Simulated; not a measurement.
## Na2WO4 (Fd-3m): the host for defect calculations

Aim: the runs on the perfect crystal Na2WO4 (Fd-3m) that a defect calculation needs first.

Program: an electronic-structure code. Level of theory: plane-wave PAW DFT, LDA; relaxation of the host's cell and atoms, in the first sound run; inputs show where later runs differ. Results are calculated unless marked as measured.

## Step 1: Starting point

The structure is cubic, space group Fd-3m (No. 227). The conventional cell has a = 9.075 Å, b = 9.075 Å, c = 9.075 Å, α = 90.00°, β = 90.00°, γ = 90.00°. Nearest to Na lie 6 O at 2.37 Å. Nearest to W lie 4 O at 1.79 Å. O has 1 W at 1.79 Å and 3 Na at 2.37 Å nearest. Farther neighbours and most contacts between anions are not listed.

## Step 2: Host cell relaxation

Cell and atoms are relaxed together, until forces and stress fall under their thresholds.

File cell/input.yaml:

```yaml
crystal:
  lattice:
    - [0.0, 4.5374415, 4.5374415]
    - [4.5374415, 0.0, 4.5374415]
    - [4.5374415, 4.5374415, 0.0]
  atoms:
    - { symbol: Na, position: [0.625, 0.125, 0.125] }
    - { symbol: Na, position: [0.125, 0.625, 0.125] }
    - { symbol: Na, position: [0.125, 0.125, 0.625] }
    - { symbol: Na, position: [0.125, 0.125, 0.125] }
    - { symbol: W, position: [0.75, 0.75, 0.75] }
    - { symbol: W, position: [0.5, 0.5, 0.5] }
    - { symbol: O, position: [0.40765982, 0.86411339, 0.86411339] }
    - { symbol: O, position: [0.86411339, 0.40765982, 0.86411339] }
    - { symbol: O, position: [0.86411339, 0.86411339, 0.40765982] }
    - { symbol: O, position: [0.86411339, 0.86411339, 0.86411339] }
    - { symbol: O, position: [0.84234018, 0.38588661, 0.38588661] }
    - { symbol: O, position: [0.38588661, 0.84234018, 0.38588661] }
    - { symbol: O, position: [0.38588661, 0.38588661, 0.84234018] }
    - { symbol: O, position: [0.38588661, 0.38588661, 0.38588661] }
basis:
  ecutwfc: 420
  xc_grid: 2
hamiltonian:
  xc: lda
kpoints:
  mp_grid: { grid: [5, 5, 5] }
scf:
  occupations: { method: fixed }
  max_iter: 100
relax:
  f_tol: 0.005
  max_steps: 60
  cell: {}
output:
  forces: true
  stress: true
checkpoint:
  write: "../cell.run"
  compress: false
  write_wavefunctions: false
  write_every: 100000
```

Run with:

```console
$ dft run input.yaml --threads 4 --pin off --max-ram 7536MiB --backend cpu --events-out ev --progress --plain --runs-dir out
```

Numbers of over 12 decimals in the logs are rounded to 6 here.

The program printed:

```text
[... repeated set-up lines and file paths are left out, and long positions are rounded to six places ...]
Engine: dft, x86_64-unknown-linux-gnu
Pseudopotentials: kind: paw
Pseudopotential: Na, paw, valence charge 9, recommended cutoff 420 eV (normal), Na.paw
Pseudopotential: W, paw, valence charge 14, recommended cutoff 420 eV (normal), W.paw
Pseudopotential: O, paw, valence charge 6, recommended cutoff 420 eV (normal), O.paw
Functional definition: SPW92
  exchange = slater_x
  correlation = pw_c
Crystal: 14 atoms, lattice volume = 186.837 Å³
Basis set: ecut = 420 eV, 3695 PW (Γ), exchange–correlation on 90×90×90 points (8 copies of the dense FFT grid, shifted against one another)
Bands: 70, of which v1, the nominal top of the filled ones, is band 56 counted from 1 (55 counted from 0)
Symmetry: 48 space group operations
Space group: Fd-3m (ITA 227), of the structure as read, at distance tolerance 5.7e-5 Å
k-points: 10 of 125
Non-local potential: Na, projectors of the file, l = 0: 3, l = 1: 2, l = 2: 1
Non-local potential: W, projectors of the file, l = 0: 3, l = 1: 2, l = 2: 2, l = 3: 1
Non-local potential: O, projectors of the file, l = 0: 2, l = 1: 2, l = 2: 1
PAW form: soft (Blöchl's): semilocal exchange-correlation on the pseudo side does not see the compensation charge
PAW frozen core: Na, regenerated for the run's functional, and the local potential with it (the file was generated under x = pbe(κ = 0.804, μ = 0.219515), c = pbe(β = 0.066725))
PAW frozen core: W, regenerated for the run's functional, and the local potential with it (the file was generated under x = pbe(κ = 0.804, μ = 0.219515), c = pbe(β = 0.066725))
PAW frozen core: O, regenerated for the run's functional, and the local potential with it (the file was generated under x = pbe(κ = 0.804, μ = 0.219515), c = pbe(β = 0.066725))
PAW one-centre angular grid: Na, 110 points (default); XC on 64 Gauss nodes
PAW one-centre angular grid: W, 590 points (default); XC on 64 Gauss nodes
PAW one-centre angular grid: O, 110 points (default); XC on 64 Gauss nodes
Initial density: superposition of atomic densities (neutral atoms: chi_scale 0, normalization atom), corrected by the library's trained network
Initial wavefunctions: pseudopotential atomic-orbital guess
Functional: x = slater, c = lda
SCF iter   1: F=—  HF=-30578.292734 eV  |F-HF|=—  |Δ(HF+E_count)|=         —  Δρ=1.84e-2  dr2=6.59e-1  ethr=1.77e-3  ⟨swp⟩=4.5  Hψ=2227  notcnv=0  defer=100
preconditioner: auto → Resta (q_TF=auto, 2.505 Å⁻¹)  ε∞=3.5  [insulator: Δε(μ)=4.709 eV  Ē_g=15.960 eV  n_scr=58 (ndim 8)  ℏωp=25.5 eV  f_vac=0.042  ε∞_Penn≈3.5]
SCF iter   2: F=—  HF=-30578.171878 eV  |F-HF|=—  |Δ(HF+E_count)|=   1.21e-1  Δρ=8.78e-3  dr2=1.41e-1  ethr=5.89e-4  ⟨swp⟩=2.0  Hψ=1094  notcnv=0  defer=98
SCF iter   3: F=—  HF=-30578.142931 eV  |F-HF|=—  |Δ(HF+E_count)|=   2.89e-2  Δρ=2.27e-3  dr2=7.52e-3  ethr=1.25e-4  ⟨swp⟩=2.0  Hψ=954  notcnv=0  defer=86
automatic band count: iteration 3 solves 67 bands in place of 70: the levels show a gap, and the empty bands left out lie too high to hold charge; the band table lists the bands solved (type scf.n_extra_bands for more)
SCF iter   4: F=—  HF=-30578.140458 eV  |F-HF|=—  |Δ(HF+E_count)|=   2.47e-3  Δρ=4.86e-4  dr2=3.22e-4  ethr=6.71e-6  ⟨swp⟩=2.0  Hψ=1103  notcnv=0  defer=89
SCF iter   5: F=—  HF=-30578.140420 eV  |F-HF|=—  |Δ(HF+E_count)|=   3.77e-5  Δρ=7.58e-5  dr2=1.43e-5  ethr=2.88e-7  ⟨swp⟩=2.0  Hψ=955  notcnv=0  defer=83
SCF iter   6: F=—  HF=-30578.140610 eV  |F-HF|=—  |Δ(HF+E_count)|=   1.89e-4  Δρ=2.79e-5  dr2=9.25e-7  ethr=1.28e-8  ⟨swp⟩=2.0  Hψ=1104  notcnv=0  defer=28
SCF iter   7: F=-30578.140610 eV  HF=-30578.140610 eV  |F-HF|=1.64e-8  |Δ(HF+E_count)|=   5.26e-7  Δρ=4.98e-6  dr2=3.80e-8  ethr=8.93e-11  ⟨swp⟩=5.0  Hψ=2196  notcnv=0
SCF 1 converged in 7 iterations: F = -30578.140610 eV  dr2 = 3.80e-8
  greatest PAW one-centre occupation: 1.000 electrons in one spin orbital (limit 2), on the W atom at site 5 (counted from 0), in its partial waves of l = 0
relax step   1: F+E_penalty+E_count = -30578.14061035 eV  Δ(F+E_penalty+E_count) = +0.000e0 eV  max|allowed force component| = 3.298e-1 eV/Å  Δτ_max = 0.0000 Å  P = -4.854 GPa  Ω = 186.837 Å³  (7 SCF iters, dr2 threshold 1.00e-7 eV, accepted)
[... the SCF cycles and remarks between the steps are left out from here to the last step ...]
relax step   2: F+E_penalty+E_count = -30578.25443808 eV  Δ(F+E_penalty+E_count) = -1.138e-1 eV  max|allowed force component| = 7.703e-2 eV/Å  Δτ_max = 0.0006 Å  P = -0.574 GPa  Ω = 181.534 Å³  energy of the carried Pulay correction = +2.332e-2 eV  (6 SCF iters, dr2 threshold 1.40e-6 eV, accepted)
relax step   3: F+E_penalty+E_count = -30578.27717975 eV  Δ(F+E_penalty+E_count) = -2.274e-2 eV  max|allowed force component| = 1.149e-2 eV/Å  Δτ_max = 0.0099 Å  P = +0.072 GPa  Ω = 178.793 Å³  energy of the carried Pulay correction = +3.563e-2 eV  (6 SCF iters, dr2 threshold 8.23e-7 eV, accepted)
relax step   4: F+E_penalty+E_count = -30578.27719159 eV  Δ(F+E_penalty+E_count) = -1.185e-5 eV  max|allowed force component| = 1.968e-4 eV/Å  Δτ_max = 0.0004 Å  P = -0.002 GPa  Ω = 178.797 Å³  energy of the carried Pulay correction = +3.561e-2 eV  (5 SCF iters, dr2 threshold 1.30e-8 eV, accepted)
relax step   5: F+E_penalty+E_count = -30578.24848319 eV  Δ(F+E_penalty+E_count) = +2.871e-2 eV  max|allowed force component| = 3.962e-4 eV/Å  Δτ_max = 0.0000 Å  P = -0.267 GPa  Ω = 178.797 Å³  stress off target by 2.67e-1 GPa  SCF on the basis re-selected at this cell (its energy is not comparable with the rows above)  (6 SCF iters)
relax step   6: F+E_penalty+E_count = -30578.25193951 eV  Δ(F+E_penalty+E_count) = -3.456e-3 eV  max|allowed force component| = 1.482e-4 eV/Å  Δτ_max = 0.0018 Å  P = -0.007 GPa  Ω = 178.151 Å³  energy of the carried Pulay correction = +2.905e-3 eV  (6 SCF iters, dr2 threshold 1.78e-7 eV, accepted)
iter 1 solved again at ethr=1.55e-7 eV; its pass at ethr=3.10e-3 eV (dr2=1.73e-4 eV) is discarded
SCF iter   1: F=—  HF=-30578.247389 eV  |F-HF|=—  |Δ(HF+E_count)|=         —  Δρ=5.21e-5  dr2=7.70e-7  ethr=1.55e-7  ⟨swp⟩=3.3  Hψ=3751  notcnv=0  defer=119
SCF iter   2: F=—  HF=-30578.247563 eV  |F-HF|=—  |Δ(HF+E_count)|=   1.74e-4  Δρ=2.49e-5  dr2=3.29e-7  ethr=6.88e-10  ⟨swp⟩=2.4  Hψ=1136  notcnv=0  defer=98
SCF iter   3: F=—  HF=-30578.247563 eV  |F-HF|=—  |Δ(HF+E_count)|=   1.45e-9  Δρ=1.22e-5  dr2=5.52e-8  ethr=2.94e-10  ⟨swp⟩=2.0  Hψ=844  notcnv=0  defer=99
SCF iter   4: F=—  HF=-30578.247563 eV  |F-HF|=—  |Δ(HF+E_count)|=  7.06e-10  Δρ=1.14e-6  dr2=8.37e-10  ethr=4.93e-11  ⟨swp⟩=2.0  Hψ=907  notcnv=0  defer=98
SCF iter   5: F=-30578.247563 eV  HF=-30578.247563 eV  |F-HF|=7.28e-12  |Δ(HF+E_count)|=  1.09e-11  Δρ=1.45e-7  dr2=3.72e-11  ethr=1.00e-12  ⟨swp⟩=5.0  Hψ=2279  notcnv=0
SCF 7 converged in 5 iterations: F = -30578.247563 eV  dr2 = 3.72e-11
relax step   7: F+E_penalty+E_count = -30578.24756297 eV  Δ(F+E_penalty+E_count) = +4.377e-3 eV  max|allowed force component| = 1.100e-4 eV/Å  Δτ_max = 0.0000 Å  P = -0.022 GPa  Ω = 178.151 Å³  stress off target by 2.24e-2 GPa  SCF on the basis re-selected at this cell (its energy is not comparable with the rows above)  (5 SCF iters)
basis re-selected at this cell: Δ(F+E_penalty+E_count) = +4.377e-3 eV, ΔP = -0.015 GPa vs the last step (what re-selecting the basis moved, of the pressure what is left beyond the Pulay correction that the steps carried, after the strain that the cell walked [...]
SCF converged after 5 iterations
Free energy (F): -30578.247563 eV
Harris-Foulkes:  -30578.247563 eV  (|F-HF|=7.28e-12)
Internal energy: -30578.247563 eV  (E = F + TS)
E sigma→0 (E₀):  -30578.247563 eV
Fermi energy:    4.678070 eV
--- Per-component energies (eV) ---
  E_band       = -1405.357872
  E_kinetic    = 2773.683474
  E_local      = -9740.351691  (includes V_loc(G=0)·N_el)
  E_nonlocal   = 878.517019
  E_hartree    = 3406.850290
  E_xc         = -1259.157295
  E_vxc        = -1417.435125  (∫ρ·V_xc dr)
  E_paw        = -18773.839293  (= ΣΔE_a)
  E_vpaw       = -713.492359  (= ΣTr[D̂ρ^β])
  E_aug_tail   = 0.020202  (compensation charges beyond the density's cutoff)
  E_ewald      = -7865.875506
  E_core_change = 1.905238  (= ΣΔE_core)
  E_smearing   = -0.000000  (= −TS)
  E_closure    = -0.000000  (closes the sum)
  Σ components = -30578.247563   (vs F -30578.247563, Δ=0.00e0)
--- Forces (eV/Å), atoms counted from 1 ---
  atom   1  Na     0.00000000    -0.00000000     0.00000000
  atom   2  Na     0.00000000    -0.00000000    -0.00000000
  atom   3  Na     0.00000000    -0.00000000     0.00000000
  atom   4  Na     0.00000000    -0.00000000    -0.00000000
  atom   5  W      0.00000000    -0.00000000    -0.00000000
  atom   6  W     -0.00000000     0.00000000     0.00000000
  atom   7  O      0.00011002    -0.00011002    -0.00011002
  atom   8  O     -0.00011002     0.00011002    -0.00011002
  atom   9  O     -0.00011002    -0.00011002     0.00011002
  atom  10  O      0.00011002     0.00011002     0.00011002
  atom  11  O     -0.00011002     0.00011002     0.00011002
  atom  12  O      0.00011002    -0.00011002     0.00011002
  atom  13  O      0.00011002     0.00011002    -0.00011002
  atom  14  O     -0.00011002    -0.00011002    -0.00011002
  max |Σ_I F_I| component: 9.54e-18 eV/Å
--- Stress (GPa, compression-positive) ---
       -0.022371      -0.000000      -0.000000
       -0.000000      -0.022371       0.000000
       -0.000000       0.000000      -0.022371
  P = ⅓ Tr σ = -0.0224 GPa (-0.224 kbar)
--- Relaxed structure (5 steps of the walk, 5 accepted, 2 SCFs on fresh bases) ---
  F+E_penalty+E_count = -30578.24756297 eV   max|allowed force component| = 1.100e-4 eV/Å   (the final SCF, on the basis selected at the relaxed cell)
  cell:  # Å, volume = 178.1512 Å³
    - [0, 4.466009273039, 4.466009273039]
    - [4.466009273039, 0, 4.466009273039]
    - [4.466009273039, 4.466009273039, 0]
  atoms:
    - { symbol: Na, position: [0.625000, 0.125, 0.125] }
    - { symbol: Na, position: [0.125, 0.625000, 0.125] }
    - { symbol: Na, position: [0.125000, 0.125000, 0.625000] }
    - { symbol: Na, position: [0.125000, 0.125000, 0.125000] }
    - { symbol: W, position: [0.750000, 0.750000, 0.750000] }
    - { symbol: W, position: [0.500000, 0.500000, 0.500000] }
    - { symbol: O, position: [0.405242, 0.864919, 0.864919] }
    - { symbol: O, position: [0.864919, 0.405242, 0.864919] }
    - { symbol: O, position: [0.864919, 0.864919, 0.405242] }
    - { symbol: O, position: [0.864919, 0.864919, 0.864919] }
    - { symbol: O, position: [0.844758, 0.385081, 0.385081] }
    - { symbol: O, position: [0.385081, 0.844758, 0.385081] }
    - { symbol: O, position: [0.385081, 0.385081, 0.844758] }
    - { symbol: O, position: [0.385081, 0.385081, 0.385081] }
```

It took 10 s on 4 threads of Intel Xeon Platinum 8488C (Sapphire Rapids), shared host; peak memory 0.69 GiB; 35 s of CPU time.

Step by step:

```tsv
step	energy less that of the first step (eV)	largest force component (eV/Å)	pressure (GPa)	volume (Å³)
1	0.0000	0.3298	-4.85	186.84
2	-0.1138	0.0770	-0.57	181.53
3	-0.1366	0.0115	0.07	178.79
4	-0.1366	0.0002	0.00	178.80
5	-0.1079	0.0004	-0.27	178.80
6	-0.1113	0.0001	-0.01	178.15
7*	-0.1070	0.0001	-0.02	178.15
```

Relaxation steps marked * repeat the geometry before them on a plane-wave basis chosen anew for their cell, so energy and pressure can jump there. The log counts 2 steps on a newly chosen plane-wave basis, not all of them marked here; energy and pressure can jump at such steps.

The run keeps the 48 symmetry operations that it works with, so distortions that break them were not tested.

```tsv
conventional cell, symmetrised	before	after	change
a (Å)	9.075	8.932	-1.6 %
b (Å)	9.075	8.932	-1.6 %
c (Å)	9.075	8.932	-1.6 %
volume (Å³/atom)	13.35	12.73	-4.6 %
```

The atoms that moved most (Å, as changes of fractional coordinates times the final cell):

```tsv
atom	dx	dy	dz	length
O14	-0.007	-0.007	-0.007	0.012
O10	0.007	0.007	0.007	0.012
O7	0.007	-0.007	-0.007	0.012
O8	-0.007	0.007	-0.007	0.012
O9	-0.007	-0.007	0.007	0.012
O11	-0.007	0.007	0.007	0.012
O13	0.007	0.007	-0.007	0.012
O12	0.007	-0.007	0.007	0.012
```

This step gave:

```yaml
pressure: -0.02237 GPa
```

The relaxation ends with a largest force component of 1.1e-4 eV/Å and a pressure of -0.02 GPa.

## Step 3: Primitive cell on a dense mesh

A dense mesh gives the host's converged energy, against which the supercell's sampling is tested.

This step: plane-wave PAW DFT, LDA; single point of the host's primitive cell on a dense mesh.

File dense/input.yaml:

```yaml
crystal:
  lattice:
    - [0.0, 4.466009273, 4.466009273]
    - [4.466009273, 0.0, 4.466009273]
    - [4.466009273, 4.466009273, 0.0]
  atoms:
    - { symbol: Na, position: [0.625, 0.125, 0.125] }
    - { symbol: Na, position: [0.125, 0.625, 0.125] }
    - { symbol: Na, position: [0.125, 0.125, 0.625] }
    - { symbol: Na, position: [0.125, 0.125, 0.125] }
    - { symbol: W, position: [0.75, 0.75, 0.75] }
    - { symbol: W, position: [0.5, 0.5, 0.5] }
    - { symbol: O, position: [0.4052423771, 0.8649192076, 0.8649192076] }
    - { symbol: O, position: [0.8649192076, 0.4052423771, 0.8649192076] }
    - { symbol: O, position: [0.8649192076, 0.8649192076, 0.4052423771] }
    - { symbol: O, position: [0.8649192076, 0.8649192076, 0.8649192076] }
    - { symbol: O, position: [0.8447576229, 0.3850807924, 0.3850807924] }
    - { symbol: O, position: [0.3850807924, 0.8447576229, 0.3850807924] }
    - { symbol: O, position: [0.3850807924, 0.3850807924, 0.8447576229] }
    - { symbol: O, position: [0.3850807924, 0.3850807924, 0.3850807924] }
basis:
  ecutwfc: 420
  xc_grid: 2
hamiltonian:
  xc: lda
kpoints:
  mp_grid: { grid: [5, 5, 5] }
scf:
  occupations: { method: fermi_dirac, width: 0.01 }
  max_iter: 80
```

The program printed:

```text
[...]
Crystal: 14 atoms, lattice volume = 178.151 Å³
Basis set: ecut = 420 eV, 3479 PW (Γ), exchange–correlation on 90×90×90 points (8 copies of the dense FFT grid, shifted against one another)
Bands: 70, of which v1, the nominal top of the filled ones, is band 56 counted from 1 (55 counted from 0)
Symmetry: 48 space group operations
[...]
k-points: 10 of 125
[...]
SCF iter   1: F=—  HF=-30578.402329 eV  |F-HF|=—  |Δ(HF+E_count)|=         —  Δρ=1.90e-2  dr2=6.61e-1  ethr=1.77e-3  ⟨swp⟩=6.5  Hψ=2544  notcnv=0  defer=10
[...]
SCF iter   7: F=-30578.247563 eV  HF=-30578.247563 eV  |F-HF|=1.07e-8  |Δ(HF+E_count)|=   5.51e-7  Δρ=5.06e-6  dr2=3.53e-8  ethr=1.59e-10  ⟨swp⟩=3.0  Hψ=1310  notcnv=0
SCF 1 converged in 7 iterations: F = -30578.247563 eV  dr2 = 3.53e-8
[...]
SCF converged after 7 iterations
Free energy (F): -30578.247563 eV
[...]
Internal energy: -30578.247563 eV  (E = F + TS)
E sigma→0 (E₀):  -30578.247563 eV
Fermi energy:    7.239537 eV
[...]
```

Elapsed: 1.3 s, on 4 threads; peak memory 0.65 GiB.

Reading the cycles: dr2 is the Hartree energy of the density residual (eV), the measure of convergence; HF is the Harris–Foulkes estimate of the energy, which meets the free energy F at convergence.

(Part 1 of 3 ends here.)

[Logs are printed without paths, hosts, clocks, repeated set-up lines and the standing remarks that a program may print on its own settings, such as how far it seeks lower states.]

[Hosts, paths, dates, database ids (printed as entryN), source tags and the programs' standing remarks are cut or masked in the printed files.]

[Runs of the host that timed out are not shown.]

[For some hosts the program warned that the k-mesh of the response run may be too coarse for force constants and the static dielectric constant; such warnings are not always shown.]
